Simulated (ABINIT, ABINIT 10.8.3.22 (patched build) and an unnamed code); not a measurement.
# KMgH3 (Pm-3m): Bethe-Salpeter spectra with ABINIT

Wanted: excitons and ε₂ of KMgH3 (Pm-3m), with cost.

Method: LDA and many-body steps on it, plane waves, in ABINIT 10.8.3.22 (patched build) and the unnamed code.

### Step 1. Set-up

The structure is cubic, space group Pm-3m (No. 221). The conventional cell has a = 4.025 Å, b = 4.025 Å, c = 4.025 Å, α = 90.00°, β = 90.00°, γ = 90.00°. Nearest to K lie 12 H at 2.85 Å. Nearest to Mg lie 6 H at 2.01 Å. Nearest to H lie 2 Mg at 2.01 Å and 8 H at 2.85 Å and 4 K at 2.85 Å. Farther neighbours are not listed.

The cell and positions come from the Crystallography Open Database and are kept as given unless a step says otherwise.

### Step 2. Empty states on the mesh, 2×2×2 mesh, 46 bands

This step: ABINIT 10.8.3.22 (patched build); DFT, LDA, plane waves, norm-conserving pseudopotentials.

The sums over transitions need many empty states on a uniform mesh; this step solves for them.

The input, run.abi:

```
acell 3*1.0 Angstrom
rprim 
  4.025000000000 0.000000000000 0.000000000000
  0.000000000000 4.025000000000 0.000000000000
  0.000000000000 0.000000000000 4.025000000000
ntypat 3
znucl 19 12 1
natom 5
typat 1 2 3 3 3
xred 
  0.000000000000 0.000000000000 0.000000000000
  0.500000000000 0.500000000000 0.500000000000
  0.000000000000 0.500000000000 0.500000000000
  0.500000000000 0.000000000000 0.500000000000
  0.500000000000 0.500000000000 0.000000000000
pp_dirpath "pseudos"
pseudos "K.upf, Mg.upf, H.upf"
ecut 38
ngkpt 2 2 2
nshiftk 1
shiftk 0 0 0
kptopt 1
chksymbreak 0
iscf -2
irdden 1
istwfk *1
nband 46
nbdbuf 4
tolwfr 1e-09
nstep 60
prtvol 0
indata_prefix "in"
outdata_prefix "out"
tmpdata_prefix "tmp"
```

Run with:

```bash
$ abinit run.abi > log
```

Numbers of over 12 decimals in the logs are rounded to 6 here.

What it wrote:

```text
.Version 10.8.3.22 of ABINIT. v10.8.2 released Aug 2026.

 Symmetries : space group Pm -3 m (#221); Bravais cP (primitive cubic)
[... echo of the input left out ...]
== DATASET  1 ==================================================================
-   mpi_nproc: 1, omp_nthreads: -1 (-1 if OMP is not activated)

--- !DatasetInfo
iteration_state: {dtset: 1, }
dimensions: {natom: 5, nkpt: 4, mband: 46, nsppol: 1, nspinor: 1, nspden: 1, mpw: 4950, }
cutoff_energies: {ecut:  38.0, pawecutdg:  -1.0, }
[...]
0.66440    0.66440    0.66440    0.66476    0.66476    0.66476    0.76434    0.76434
   0.88985    1.02526    1.02526    1.02526    1.09784    1.09784    1.09784    1.11668
   1.11668    1.22703    1.23724    1.23724    1.23724    1.35426
 prteigrs : prtvol=0 or 1, do not print more k-points.

== END DATASET(S) ==============================================================
================================================================================

 -outvars: echo values of variables after computation  --------
            nband          46
             nkpt           4
          spgroup         221
 [... the other variables as echoed above ...]

 Calculation completed.
```

Wall time 13 s (1 MPI rank of Arm Neoverse V2, shared host); peak memory 0.07 GiB.

This step gave:

- gap: 2.048 eV
- k of the valence top: 0.5, 0, 0
- k of the conduction bottom: 0.5, 0.5, 0.5
- least direct gap: 4.216 eV
- k points computed: 4
- lowest point of the top converged band, above the valence top: 26.44 eV

On this mesh the gap is 2.048 eV.

The density comes from a self-consistent run that is not shown.

### Step 3. Screening, 2×2×2 mesh, 42 bands, screening to 98 eV

The RPA dielectric matrix is built and inverted for each q.

This step: RPA screening on LDA, plane waves, norm-conserving pseudopotentials.

run.abi: that of step 2 with these lines changed.

```diff
@@ -23,10 +23,11 @@
 chksymbreak 0
-iscf -2
-irdden 1
 istwfk *1
-nband 46
-nbdbuf 4
-tolwfr 1e-09
-nstep 60
-prtvol 0
+occopt 1
+irdwfk 1
+optdriver 3
+nband 42
+ecuteps 3.6
+inclvkb 2
+awtr 1
+symchi 1
 indata_prefix "in"
```

Run with:

```bash
$ abinit run.abi > log
```

What it wrote:

```text
.Version 10.8.3.22 of ABINIT. v10.8.2 released Aug 2026.

 Symmetries : space group Pm -3 m (#221); Bravais cP (primitive cubic)
[... echo of the input left out ...]
== DATASET  1 ==================================================================
-   mpi_nproc: 1, omp_nthreads: -1 (-1 if OMP is not activated)

--- !DatasetInfo
iteration_state: {dtset: 1, }
dimensions: {natom: 5, nkpt: 4, mband: 42, nsppol: 1, nspinor: 1, nspden: 1, mpw: 4950, }
cutoff_energies: {ecut:  38.0, pawecutdg:  -1.0, }
[...]
--------------------------------------------------------------------------------
[... chi0 elements left out ...]
 For q-point:  0.000010 0.000020 0.000030
  dielectric constant =   4.3695
  dielectric constant without local fields =   4.9122

  Average fulfillment of the sum rule on Im[epsilon] for q-point    1 :     38.60  [%]
[... wings left out ...]
  q-point number  2        q = ( 0.500000, 0.000000, 0.000000) [r.l.u.]
--------------------------------------------------------------------------------
[... chi0 elements left out ...]
  Average fulfillment of the sum rule on Im[epsilon] for q-point    2 :     47.11  [%]

 [... 2 further q-points ...]
```

The job ended after 5.8 s (1 MPI rank; peak memory 0.16 GiB).

Numbers from this step:

```yaml
eps_infinity_with_local_fields_on_this_mesh_along_the_program_s_q_direction: 4.370
the_same_without_local_fields: 4.912
plasma_frequency: 21.57 eV
plane_waves_in_the_screening_matrix: 147
```

Local fields lower ε∞ by 11 %. On a Γ-centred mesh this coarse the value itself is usually too large, while a short band sum pulls it down.

### Step 4. Self-energy, 2×2×2 mesh, 42 bands, screening to 98 eV

The self-energy is evaluated for the states that the input lists, and the levels follow from it, in one-shot runs by the linearised quasiparticle equation.

This step: G0W0 on LDA, plane waves, norm-conserving pseudopotentials.

run.abi: that of step 3 with these lines changed.

```diff
@@ -26,8 +26,19 @@
 irdwfk 1
-optdriver 3
+optdriver 4
 nband 42
+gwcalctyp 0
+ecutsigx 38
+symsigma 1
+nkptgw 3
+kptgw 
+  0.5000000000 0.0000000000 0.0000000000
+  0.5000000000 0.5000000000 0.5000000000
+  0.0000000000 0.0000000000 0.0000000000
+bdgw 
+  10 13
+  9 15
+  10 14
 ecuteps 3.6
-inclvkb 2
-awtr 1
-symchi 1
+irdscr 1
+ppmodel 1
 indata_prefix "in"
```

Run with:

```bash
$ abinit run.abi > log
```

What it wrote:

```text
.Version 10.8.3.22 of ABINIT. v10.8.2 released Aug 2026.

 Symmetries : space group Pm -3 m (#221); Bravais cP (primitive cubic)
[... echo of the input left out ...]
== DATASET  1 ==================================================================
-   mpi_nproc: 1, omp_nthreads: -1 (-1 if OMP is not activated)

--- !DatasetInfo
iteration_state: {dtset: 1, }
dimensions: {natom: 5, nkpt: 4, mband: 42, nsppol: 1, nspinor: 1, nspden: 1, mpw: 4950, }
cutoff_energies: {ecut:  38.0, pawecutdg:  -1.0, }
[...]
Band     E0 <VxcDFT>   SigX SigC(E0)      Z dSigC/dE  Sig(E)    E-E0       E
[...]
13   7.350  -9.313  -4.160  -3.420   0.815  -0.227  -7.900   1.412   8.763
       14   7.350  -9.313  -4.160  -3.420   0.815  -0.227  -7.900   1.412   8.763

== END DATASET(S) ==============================================================
================================================================================

 -outvars: echo values of variables after computation  --------
           etotal      0.0000000000E+00
            nband          42
             nkpt           4
          spgroup         221
 [... the other variables as echoed above ...]

 Calculation completed.
```

Wall time 6 s (1 MPI rank); peak memory 0.2 GiB.

This step gave:

```yaml
g0w0_gap_on_the_points_computed: 4.117 eV
starting_gap_on_the_mesh: 2.048 eV
k_of_the_valence_top: 0.5, 0, 0
k_of_the_conduction_bottom: 0.5, 0.5, 0.5
least_direct_g0w0_gap_on_the_computed_points: 6.384 eV
```

The gap on the mesh goes from 2.05 eV to 4.12 eV, a correction of +2.07 eV.

The gap opens by 2.069 eV; the next steps shift the empty bands rigidly by 2.069 eV. The least direct G0W0 gap is 6.384 eV, so this shift leaves the direct transitions −0.10 eV off.

### Step 5. Excitons

Light makes an electron and a hole together. The Bethe-Salpeter equation adds their screened attraction and their exchange, in a window of bands around the gap.

This step: Bethe-Salpeter equation on LDA with a scissors shift, plane waves, norm-conserving pseudopotentials.

run.abi: that of step 4 with these lines changed.

```diff
@@ -26,19 +26,17 @@
 irdwfk 1
-optdriver 4
-nband 42
-gwcalctyp 0
-ecutsigx 38
-symsigma 1
-nkptgw 3
-kptgw 
-  0.5000000000 0.0000000000 0.0000000000
-  0.5000000000 0.5000000000 0.5000000000
-  0.0000000000 0.0000000000 0.0000000000
-bdgw 
-  10 13
-  9 15
-  10 14
+optdriver 99
+bs_calctype 1
+mbpt_sciss 2.069 eV
+bs_loband 9
+nband 15
+bs_exchange_term 1
+bs_coulomb_term 11
+bs_coupling 0
+bs_algorithm 1
+bs_freq_mesh 0 12 0.1 eV
+zcut 0.15 eV
 ecuteps 3.6
+ecutwfn 19
+inclvkb 2
 irdscr 1
-ppmodel 1
 indata_prefix "in"
```

Run with:

```bash
$ abinit run.abi > log
```

What it wrote:

```text
.Version 10.8.3.22 of ABINIT. v10.8.2 released Aug 2026.

 Symmetries : space group Pm -3 m (#221); Bravais cP (primitive cubic)
[... echo of the input left out ...]
== DATASET  1 ==================================================================
-   mpi_nproc: 1, omp_nthreads: -1 (-1 if OMP is not activated)

--- !DatasetInfo
iteration_state: {dtset: 1, }
dimensions: {natom: 5, nkpt: 4, mband: 15, nsppol: 1, nspinor: 1, nspden: 1, mpw: 1750, }
cutoff_energies: {ecut:  19.0, pawecutdg:  -1.0, }
electrons: {nelect:   2.20000000E+01, charge:   0.00000000E+00, occopt:   1.00000000E+00, tsmear:   1.00000000E-02, }

 Exciton: Calculation of dielectric properties by solving the Bethe-Salpeter equation
 in frequency domain and reciprocal space on a transitions basis set.
 Based on a program developed by L. Reining, V. Olevano, F. Sottile,
 S. Albrecht, and G. Onida. Incorporated in ABINIT by M. Giantomassi.

.Using double precision arithmetic ; gwpc =  8

[... cell and pseudopotentials left out ...]
--------------------------------------------------------------------------------

 ==== K-mesh for the wavefunctions ====
 Number of points in the irreducible wedge :     4
[... list of points left out ...]
 Together with 48 symmetry operations and time-reversal symmetry
 yields     8 points in the full Brillouin Zone.

 ==== Q-mesh for the screening function ====
 Number of points in the irreducible wedge :     4
[... list of points left out ...]
 Together with 48 symmetry operations and time-reversal symmetry
 yields     8 points in the full Brillouin Zone.

 vcoul_init : cutoff-mode = AUXILIARY_FUNCTION
 q-points for optical limit:   1
     1)      0.000010    0.000020    0.000030
 setmesh: FFT mesh size selected  =    24x   24x   24
          total number of points  =        13824

 ==== Fundamental parameters for the solution of the Bethe-Salpeter equation: ====
 Algorithm: Direct diagonalization.
 Dimension of the v, W matrices,  npweps  = 147
 Cutoff for the wavefunctions,    npwwfn  = 1743
 Number of k-points in the IBZ,   nkibz   = 4
 Highest empty band included,     nband   = 15
 === Spin UP ===
 Number of resonant transitions          96
 Lowest occupied state                   9
 Highest occupied state                  11
 Lowest unoccupied state                 12
 Highest unoccupied state                15
 Minimum frequency [eV]           Emin    =   0.00
 Maximum frequency [eV]           Emax    =  12.00
 Frequency step [eV]              dE      =   0.10
 Lorentzian broadening [eV]       eta     =   0.15
 RPA L0 with KS energies and KS wavefunctions
 Scissors operator energy [eV] =          2.07
 Local fields effects (v term) included
 Excitonic effects (W term) included
 Full W_GG' included
 W is read from an external SCR file
 Resonant-only calculation (Hermitian case)

 Calculating epsilon_Macro(q-->0,w), along the following directions:
 q = (  1.210556  0.000000  0.000000) [r.l.u.]
 q = (  0.000000  1.210556  0.000000) [r.l.u.]
 q = (  0.000000  0.000000  1.210556) [r.l.u.]
 q = (  1.210556  0.000000  0.000000) [r.l.u.]
 q = (  0.000000  1.210556  0.000000) [r.l.u.]
 q = (  0.000000  0.000000  1.210556) [r.l.u.]
 Number of electrons calculated from density =   21.9557; Expected =   22.0000
 average of density, n =  0.049895
 r_s =    1.6851
 omega_plasma =   21.5468 [eV]

. Writing resonant excitonic Hamiltonian on file out_BSR; file size=   0.00 [Gb].
 Direct diagonalization of the resonant excitonic Hamiltonian, Matrix size= 96
. Using LAPACK sequential version.
 Excitonic eigenvalues in eV up to n=   32
   5.34544   5.34544   5.34550   6.00661   6.00661   6.00680   6.15001   6.15024
   6.15024   6.36410   6.36410   6.36417   6.45212   6.45213   6.45215   6.71070
   6.71070   6.71104   7.11012   7.11019   7.11021   7.13453   7.13461   7.13462
   7.44034   7.44038   7.44039   8.43926   8.43926   8.43997   8.64938   8.64938

 First excitonic eigenvalue=    5.35 [eV]
 Last  excitonic eigenvalue=   14.63 [eV]

 GW  direct gap       6.28  0.00 [eV]
 EXC direct gap       5.35  0.00 [eV]
 EXC binding energy   0.94  0.00 [eV]

 Excitonic eigenvalues up to the GW energy gap [eV]
  1 (  5.35  0.00)
  2 (  5.35  0.00)
  3 (  5.35  0.00)
  4 (  6.01  0.00)
  5 (  6.01  0.00)
  6 (  6.01  0.00)
  7 (  6.15  0.00)
  8 (  6.15  0.00)
  9 (  6.15  0.00)

 Macroscopic dielectric function:
 omega [eV] <KS_RPA_nlf>  <GW_RPA_nlf>  <BSE>
   0.0000   4.4743   0.0000   3.5034   0.0000   4.1113   0.0000
   0.1000   4.4756   0.0038   3.5038   0.0014   4.1122   0.0027
   0.2000   4.4794   0.0077   3.5052   0.0028   4.1148   0.0053
   0.3000   4.4859   0.0116   3.5075   0.0042   4.1192   0.0080
   0.4000   4.4949   0.0156   3.5108   0.0055   4.1255   0.0107
   0.5000   4.5066   0.0196   3.5149   0.0070   4.1335   0.0135
   0.6000   4.5210   0.0238   3.5200   0.0084   4.1434   0.0163
   0.7000   4.5382   0.0280   3.5261   0.0098   4.1552   0.0191
   0.8000   4.5582   0.0324   3.5331   0.0113   4.1688   0.0221
   0.9000   4.5813   0.0370   3.5411   0.0128   4.1845   0.0251

 Writing KS-RPA macroscopic dielectric function without local fields to file: out_RPA_NLF_MDF
 Writing GW-RPA macroscopic dielectric function without local fields to file: out_GW_NLF_MDF
 Writing EXC Macroscopic dielectric function to file: out_EXC_MDF

== END DATASET(S) ==============================================================
================================================================================

 -outvars: echo values of variables after computation  --------
           etotal      0.0000000000E+00
            nband          15
             nkpt           4
          spgroup         221
 [... the other variables as echoed above ...]

 Calculation completed.
```

Run time: 3.1 s. Hardware: 1 MPI rank; peak memory 0.08 GiB.

Numbers from this step:

```yaml
direct_gap_of_the_transition_levels: 6.284 eV
transitions_in_the_window: 96
first_strong_exciton_over_a_fiftieth_of_the_strongest_listed: 5.345 eV
lowest_state: 5.345 eV
binding_of_the_lowest_state_below_the_direct_gap: 0.9387 eV
coulomb_term_of_one_mesh_cell: 1.163 eV
```

The binding is 0.81 times the screened Coulomb term of one mesh cell (1.16 eV), so it is not shown settled.

The lowest state lies at 5.345 eV, 0.939 eV under the direct gap.

Lines within 3 meV are set at the lowest of them, and the highest group, which the list may cut short, is left out. Exciton lines, with heights relative to the strongest:

```tsv
position (eV)	lines merged	oscillator strength, relative
5.345	3	72
6.007	3	100
6.150	3	0.0
6.364	3	0.0
6.452	3	19
```

The ε₂ has structure finer than the step of the table below, so its rows give means over 0.5 eV, whole bins alone (the curve runs from 0 to 11.9 eV). Peaks (eV: height): BSE 5.30: 19.5, 6.00: 29.2; no electron-hole interaction 6.30: 9.70, 7.10: 23.1, 8.00: 9.64, 9.60: 4.47; Kohn-Sham, no shift 4.20: 9.62, 5.10: 23.7, 6.00: 10.1, 8.60: 4.53.

Mean over the three Cartesian directions of q; broadening 0.15 eV; transition window only. Limits: finite bands, cutoff and mesh; coarse k mesh; exciton not shown settled in the k mesh. Table of ε₂ by photon energy; means over each step:

```tsv
photon energy (eV)	BSE	no electron-hole interaction	Kohn-Sham, no shift
0.5	0.0135	0.00699	0.0197
1.0	0.0283	0.0144	0.0421
1.5	0.0460	0.0227	0.0706
2.0	0.0691	0.0326	0.112
2.5	0.102	0.0450	0.180
3.0	0.153	0.0615	0.318
3.5	0.242	0.0848	0.742
4.0	0.430	0.121	4.49
4.5	0.991	0.181	5.22
5.0	5.55	0.303	16.4
5.5	13.4	0.648	10.6
6.0	18.7	3.49	6.97
6.5	7.04	5.68	1.53
7.0	2.94	14.4	0.932
7.5	1.13	12.5	2.94
8.0	0.521	7.33	2.37
8.5	1.41	1.92	2.93
9.0	1.67	0.887	1.24
9.5	1.16	2.77	0.292
10.0	1.48	2.46	0.147
10.5	0.681	2.78	0.121
11.0	0.160	1.58	0.356
11.5	0.101	0.346	0.319
```

### Step 6. Triplet (no exchange term)

run.abi: that of step 5 with these lines changed.

```diff
@@ -30,4 +30,4 @@
 bs_loband 9
-nband 15
-bs_exchange_term 1
+nband 13
+bs_exchange_term 0
 bs_coulomb_term 11
@@ -35,3 +35,3 @@
 bs_algorithm 1
-bs_freq_mesh 0 12 0.1 eV
+bs_freq_mesh 0 10 0.1 eV
 zcut 0.15 eV
```

Run with:

```bash
$ abinit run.abi > log
```

What it wrote:

```text
.Version 10.8.3.22 of ABINIT. v10.8.2 released Aug 2026.

 Symmetries : space group Pm -3 m (#221); Bravais cP (primitive cubic)
[... echo of the input left out ...]
== DATASET  1 ==================================================================
-   mpi_nproc: 1, omp_nthreads: -1 (-1 if OMP is not activated)

--- !DatasetInfo
iteration_state: {dtset: 1, }
dimensions: {natom: 5, nkpt: 4, mband: 13, nsppol: 1, nspinor: 1, nspden: 1, mpw: 1750, }
cutoff_energies: {ecut:  19.0, pawecutdg:  -1.0, }
electrons: {nelect:   2.20000000E+01, charge:   0.00000000E+00, occopt:   1.00000000E+00, tsmear:   1.00000000E-02, }

 Exciton: Calculation of dielectric properties by solving the Bethe-Salpeter equation
 in frequency domain and reciprocal space on a transitions basis set.
 Based on a program developed by L. Reining, V. Olevano, F. Sottile,
 S. Albrecht, and G. Onida. Incorporated in ABINIT by M. Giantomassi.

.Using double precision arithmetic ; gwpc =  8

[... cell and pseudopotentials left out ...]
--------------------------------------------------------------------------------

 ==== K-mesh for the wavefunctions ====
 Number of points in the irreducible wedge :     4
[... list of points left out ...]
 Together with 48 symmetry operations and time-reversal symmetry
 yields     8 points in the full Brillouin Zone.

 ==== Q-mesh for the screening function ====
 Number of points in the irreducible wedge :     4
[... list of points left out ...]
 Together with 48 symmetry operations and time-reversal symmetry
 yields     8 points in the full Brillouin Zone.

 vcoul_init : cutoff-mode = AUXILIARY_FUNCTION
 q-points for optical limit:   1
     1)      0.000010    0.000020    0.000030
 setmesh: FFT mesh size selected  =    24x   24x   24
[...]
average of density, n =  0.049895
 r_s =    1.6851
 omega_plasma =   21.5468 [eV]

. Writing resonant excitonic Hamiltonian on file out_BSR; file size=   0.00 [Gb].
 Direct diagonalization of the resonant excitonic Hamiltonian, Matrix size= 48
. Using LAPACK sequential version.
 Excitonic eigenvalues in eV up to n=   32
   5.06476   5.07366   5.08969   5.84496   5.86651   5.90245   6.00285   6.03064
   6.05869   6.26492   6.26936   6.28618   6.33680   6.33818   6.34574   7.05833
   7.06610   7.07669   7.08409   7.42054   7.42058   7.42059   8.55226   8.56945
   8.64318   8.84925   8.85841   8.87286   8.98447   8.98447   8.98447   9.04964

 First excitonic eigenvalue=    5.06 [eV]
 Last  excitonic eigenvalue=   12.18 [eV]

 GW  direct gap       6.28  0.00 [eV]
 EXC direct gap       5.06  0.00 [eV]
 EXC binding energy   1.22  0.00 [eV]

 Excitonic eigenvalues up to the GW energy gap [eV]
  1 (  5.06  0.00)
  2 (  5.07  0.00)
  3 (  5.09  0.00)
[...]
10 (  6.26  0.00)
 11 (  6.27  0.00)

 Macroscopic dielectric function:
 omega [eV] <KS_RPA_nlf>  <GW_RPA_nlf>  <BSE>
   0.0000   3.8468   0.0000   3.0249   0.0000   3.6057   0.0000
   0.1000   3.8480   0.0034   3.0253   0.0012   3.6065   0.0025
   0.2000   3.8513   0.0068   3.0265   0.0024   3.6091   0.0051
[...]
0.8000   3.9210   0.0287   3.0505   0.0098   3.6609   0.0212
   0.9000   3.9414   0.0328   3.0574   0.0111   3.6760   0.0242

 Writing KS-RPA macroscopic dielectric function without local fields to file: out_RPA_NLF_MDF
 Writing GW-RPA macroscopic dielectric function without local fields to file: out_GW_NLF_MDF
 Writing EXC Macroscopic dielectric function to file: out_EXC_MDF

== END DATASET(S) ==============================================================
================================================================================

 -outvars: echo values of variables after computation  --------
           etotal      0.0000000000E+00
            nband          13
             nkpt           4
          spgroup         221
 [... the other variables as echoed above ...]

 Calculation completed.
```

Run time: 2.3 s. Hardware: 1 MPI rank; peak memory 0.07 GiB.

The lowest triplet lies at 5.065 eV; without spin-orbit coupling triplets are dark, so no spectrum is read.

(Continued in part 2 of 3.)

[Paths, hosts, dates, memory and timing lines, banners, echoed tables and standing remarks are left out of the program output.]

[Logs are printed without paths, hosts, clocks, repeated set-up lines and the standing remarks that a program may print on its own settings, such as how far it seeks lower states.]

[Runs of the session that timed out or met a known fault of the program may be left out.]

[Hosts, paths, dates, database ids (printed as entryN), source tags and the programs' standing remarks are cut or masked in the printed files.]

[G0W0 gaps are taken among the corrected bands and points alone; a level outside them can change the order at an edge.]

[Where the unnamed code stands beside ABINIT at settings called matched, ABINIT's density can come from a denser mesh and the files from another edition; pairs whose starting gaps differed by over 0.03 eV were left out, so agreement reads better than it is.]
